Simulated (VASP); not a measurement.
# Free energy of fcc calcium at 0.5 eV Fermi–Dirac smearing from the Sommerfeld law

Calculations on metals smear the occupation of the levels near the Fermi energy so that sums over a finite k mesh converge. The smearing changes the energy, and one wants to know by how much. With Fermi–Dirac occupations the width is also a real electronic temperature, so the same series describes hot electrons in a cold lattice, as after a short laser pulse.

For face-centred cubic calcium the free energy is computed at four widths. What zero-width energy and what density of states at the Fermi level follow, and what free energy is expected at 0.5 eV? Starting structures of one or more of the runs came from the Crystallography Open Database.

| quantity | symbol | value | unit | origin |
| --- | --- | --- | --- | --- |
| withheld smearing width | $\sigma^*$ | 0.5 | eV | setting of the series |
| reference taken off all free energies | $F_{\rm ref}$ | −7.04 | eV an atom | chosen round value |
| pressure of the cell, which is held fixed in all rows (context) | $P$ | −0.1 | GPa | computed [1] |
| functional for which the PAW data sets were made (context) | $\text{PAW}$ | PBE | – | setting of the runs |

[1] Computed: VASP 6.6.1, plane waves and PAW, Kohn-Sham DFT, r2SCAN.

Constants: $N_A$ = 6.0221×10²³ 1/mol; $k_B$ = 1.3806×10⁻²³ J/K; $k_B$ = 8.6173×10⁻⁵ eV/K.

The free energies $F$ below are per atom, less $F_{\rm ref}$. The variable is $X=100\,\sigma^2$ with $\sigma$ in eV, and $u$ and $w$ are the deviations of $X$ and $F$ from their means.

Free energy an atom less the reference; u = X less its mean, w = F less its mean; the sums of the last two columns are S_xx and S_xy (computed: VASP 6.6.1, plane waves and PAW, Kohn-Sham DFT, r2SCAN):

| σ (eV) | X | F (meV) | u | w | u² | u·w |
| --- | --- | --- | --- | --- | --- | --- |
| 0.01 | 0.01 | −0.65 | −1.305 | 20.045 | 1.703 | −26.16 |
| 0.05 | 0.25 | −2.37 | −1.065 | 18.325 | 1.134 | −19.52 |
| 0.1 | 1.00 | −14.30 | −0.315 | 6.395 | 0.099 | −2.01 |
| 0.2 | 4.00 | −65.46 | 2.685 | −44.765 | 7.209 | −120.19 |
| sum | 5.26 | −82.78 |  |  | 10.145 | −167.88 |
| mean | 1.315 | −20.695 |  |  |  |  |

## A student's solution (contains a mistake)

A least-squares line through the four rows has the slope

$$b=\frac{S_{xy}}{S_{xx}}=\frac{-167.88}{10.145}=-16.55\ \text{meV}$$

and the intercept

$$E_0=\bar Y-b\bar X=-20.695+16.55\times1.315=1.068\ \text{meV}.$$

The electronic entropy is linear in the width, so the free energy is too. The row at 0.2 eV has $X=4$, which I scale up to 0.5 eV:

$$F^*=1.068-16.55\times4\times\frac{0.5000}{0.2}=-164.43\ \text{meV}.$$

*The remaining sections are a tutor's comments.*

## Entropy is linear in the width, free energy is quadratic

The line is fitted correctly; the scaling after it is wrong. The entropy is the slope of the free energy, so a linear entropy means a quadratic free energy.

The table shows this. Measured from the intercept, the free energy is about −15 meV at 0.1 eV and about −67 meV at 0.2 eV: doubling the width makes the fall a little over four times as large, not twice. The limit of zero temperature shows it too, since a free energy linear in $T$ would leave a finite entropy at $T=0$.

## The Sommerfeld law from the entropy integral

Start from $F=E-TS$ with $k_BT=\sigma$. At fixed cell and electron number, $F$ is stationary against changes of orbitals and occupations, so only its explicit dependence on $T$ survives and $dF/dT=-S$. With $g(\varepsilon)$ counting both spins,

$$S=-k_B\int g(\varepsilon)\,[f\ln f+(1-f)\ln(1-f)]\,d\varepsilon .$$

The approximation is that $g$ is constant over a few $\sigma$ around the Fermi level. With $x=(\varepsilon-\mu)/\sigma$ and $f=1/(e^x+1)$, write $s(x)$ for minus the bracket. Then $S=k_B\,g\,\sigma\int s\,dx$.

Since $\ln[f/(1-f)]=-x$, the derivative is $s'=x f'$. Integration by parts gives

$$\int_{-\infty}^{\infty}s\,dx=\int_{-\infty}^{\infty}x^2(-f')\,dx=2\int_0^\infty\frac{x^2e^{-x}}{(1+e^{-x})^2}\,dx .$$

Expanding the fraction in powers of $e^{-x}$ and using $\int_0^\infty x^2e^{-nx}dx=2/n^3$,

$$2\sum_{n=1}^\infty(-1)^{n+1}n\,\frac{2}{n^3}=4\sum_{n=1}^\infty\frac{(-1)^{n+1}}{n^2}=4\times\frac{\pi^2}{12}=\frac{\pi^2}{3}.$$

Hence $S=(\pi^2/3)\,g\,k_B\sigma$. Integrating $dF/d\sigma=-S/k_B$ from zero width, and then adding $TS$,

$$F=E_0-\frac{\pi^2}{6}g\sigma^2,\qquad E=E_0+\frac{\pi^2}{6}g\sigma^2 .$$

The mean $(E+F)/2$ is therefore free of the $\sigma^2$ term. The heat capacity $T\,dS/dT=\gamma T$ has $\gamma=(\pi^2/3)\,g\,k_B^2$.

These coefficients belong to Fermi–Dirac smearing. For Gaussian or Methfessel–Paxton smearing the $\sigma^2$ term differs or vanishes, and the width is no temperature.

## Density of states from the slope

A unit of $X$ is 0.01 eV², so $dF/d\sigma^2=100\,b$, and a factor $10^{-3}$ turns meV into eV:

$$g=-\frac{6}{\pi^2}\times(-16.55)\times10^{-3}\times100=1.01\ \text{states/eV per atom}.$$

One Boltzmann constant is taken in eV/K to cancel the 1/eV of $g$, the other in J/K:

$$\gamma=\frac{\pi^2}{3}\times1.01\times(8.6173\times10^{-5})\times(1.3806\times10^{-23})\times(6.0221\times10^{23})\times10^3=2.38\ \text{mJ/(mol K}^2).$$

This is the bare coefficient. A measured one also contains the enhancement by electron–phonon coupling.

The entropy gives a second reading of $g$, row by row, from $TS=E-F$ and $g=3TS/(\pi^2\sigma^2)$.

Density of states read row by row from the entropy term, g = 3TS/(π²σ²) with TS = 2[(E + F)/2 − F] (computed: VASP 6.6.1, plane waves and PAW, Kohn-Sham DFT, r2SCAN):

| σ (eV) | TS (meV an atom) | g (states/eV) |
| --- | --- | --- |
| 0.01 | 0.00 | 0.00 |
| 0.05 | 6.35 | 0.77 |
| 0.1 | 33.61 | 1.02 |
| 0.2 | 139.00 | 1.06 |

A metal cannot have a vanishing density of states at its Fermi level. The zero in the first row means that the 7×7×7 mesh has no level close enough to the Fermi energy to be partly filled at that width.

## How well the line holds

Residuals of the line, F less (intercept + slope × X) (arithmetic):

| X | F | line | residual |
| --- | --- | --- | --- |
| 0.01 | −0.65 | 0.903 | −1.553 |
| 0.25 | −2.37 | −3.070 | 0.700 |
| 1.00 | −14.30 | −15.482 | 1.182 |
| 4.00 | −65.46 | −65.132 | −0.328 |

Both end rows lie below the line and the middle rows above it, so the points bend downward. The scatter is the root of the summed squared residuals divided by $n-2=2$, which gives $s=1.5$ meV.

## The prediction redone

The withheld width corresponds to

$$T^*=\frac{0.5000}{8.6173\times10^{-5}}=5800\ \text{K},\qquad X^*=100\times0.5000^2=25.00 .$$

The free energy is linear in $X$, so

$$F^*=E_0+bX^*=1.068-16.55\times25.00=-412.68\ \text{meV}.$$

The standard error of this prediction is

$$\sigma_{\rm pred}=s\sqrt{1+\frac1n+\frac{(X^*-\bar X)^2}{S_{xx}}}=1.5\sqrt{1+\frac14+\frac{(25.00-1.315)^2}{10.145}}=1.5\sqrt{1+\frac14+55.30}=11\ \text{meV}.$$

The large third term is the price of extrapolating far beyond the last fitted row. The formula also assumes random residuals, which these are not.

| step | symbol | value | unit |
| --- | --- | --- | --- |
| slope in X | $b$ | −16.55 | meV |
| energy at zero width, less the reference | $E_0$ | 1.068 | meV |
| scatter about the line | $s$ | 1.5 | meV |
| density of states at the Fermi level, an atom | $g$ | 1.01 | states/eV |
| bare Sommerfeld coefficient | $\gamma$ | 2.38 | mJ/(mol K²) |
| electronic temperature of the withheld width | $T^*$ | 5800 | K |
| X at the withheld width | $X^*$ | 25.00 | – |
| predicted free energy, less the reference | $F^*$ | −412.68 | meV |
| standard error of a prediction at the withheld row | $\sigma_{\rm pred}$ | 11 | meV |

| quantity | by hand | reference | unit | hand value less reference |
| --- | --- | --- | --- | --- |
| free energy at σ = 0.5 eV, less the reference | −412.68 | −438.33 (a) | meV | +26 |
| energy at zero width, against (E + F)/2 of the withheld run | 1.068 | −1.90 (a) | meV | +2.97 |

(a) Full calculation of the withheld width, by VASP 6.6.1, plane waves and PAW, Kohn-Sham DFT, r2SCAN.

## Where the missing 26 meV comes from

The reference is the same kind of calculation at the withheld width, so the comparison tests the law and the fit, not the functional. The predicted free energy is too high by more than twice its standard error.

One candidate is a smooth variation of $g$ with energy, which adds a term $-C\sigma^4$ to $F$. Because $TS=-\sigma\,dF/d\sigma$, this term changes $(E+F)/2=F+TS/2$ by $+C\sigma^4$. To pull $F$ below the line $C$ must be positive, and $(E+F)/2$ would then rise by an amount comparable to the miss. In the run it lies 2.97 meV below the fitted $E_0$. A single $\sigma^4$ term is thus ruled out as the main cause.

The identity $F=(E+F)/2-TS/2$ locates the error. At 0.5 eV the run has $TS/2=438.33-1.90$ in meV, while the line implies $16.55\times25.00$ in meV. About 23 meV of the miss is therefore entropy, and 3 meV is the zero-width energy.

The run's entropy term is about 6.3 times that of the 0.2 eV row, where the law asks for $(5/2)^2=25/4$. The density of states read at 0.2 eV would thus have served at 0.5 eV to within about one per cent. The fitted slope is too shallow because the narrow rows lack entropy. For the narrowest row the mesh is certainly to blame; at 0.05 eV it is the likely cause, though a real dip in the density of states could contribute. The shape of the bands between 0.2 and 0.5 eV may account for a smaller part.

The fitted zero-width energy, −7.039 eV on the energy scale of these runs, is good to a few meV. Its reference is itself only approximate, through terms of order $\sigma^4$.

## What limits the accuracy

The limiting input is the density of states, taken from a slope that the coarse k mesh distorts at narrow widths. The fall $E_0-F^*$ is proportional to $g\sigma^2$, and $\gamma$ to $g$. The two readings of $g$, 1.01 from the line and 1.06 from the entropy at 0.2 eV, differ by about 5 per cent, which moves the predicted free energy by about 20 meV, most of the miss. A fit without the narrowest row removes part of the miss; a denser mesh, which would let the narrow rows sample a smooth density of states, is the more thorough step.

Wall times in the study that this comes from, which may hold more runs than are used here (VASP, SCF, r2SCAN, Ca, 1 atom, k-mesh 7×7×7, cutoff 400 eV): 5 runs, 49 to 55 s each, on 2 MPI ranks of AMD EPYC 7R43 (Zen 3), shared host.
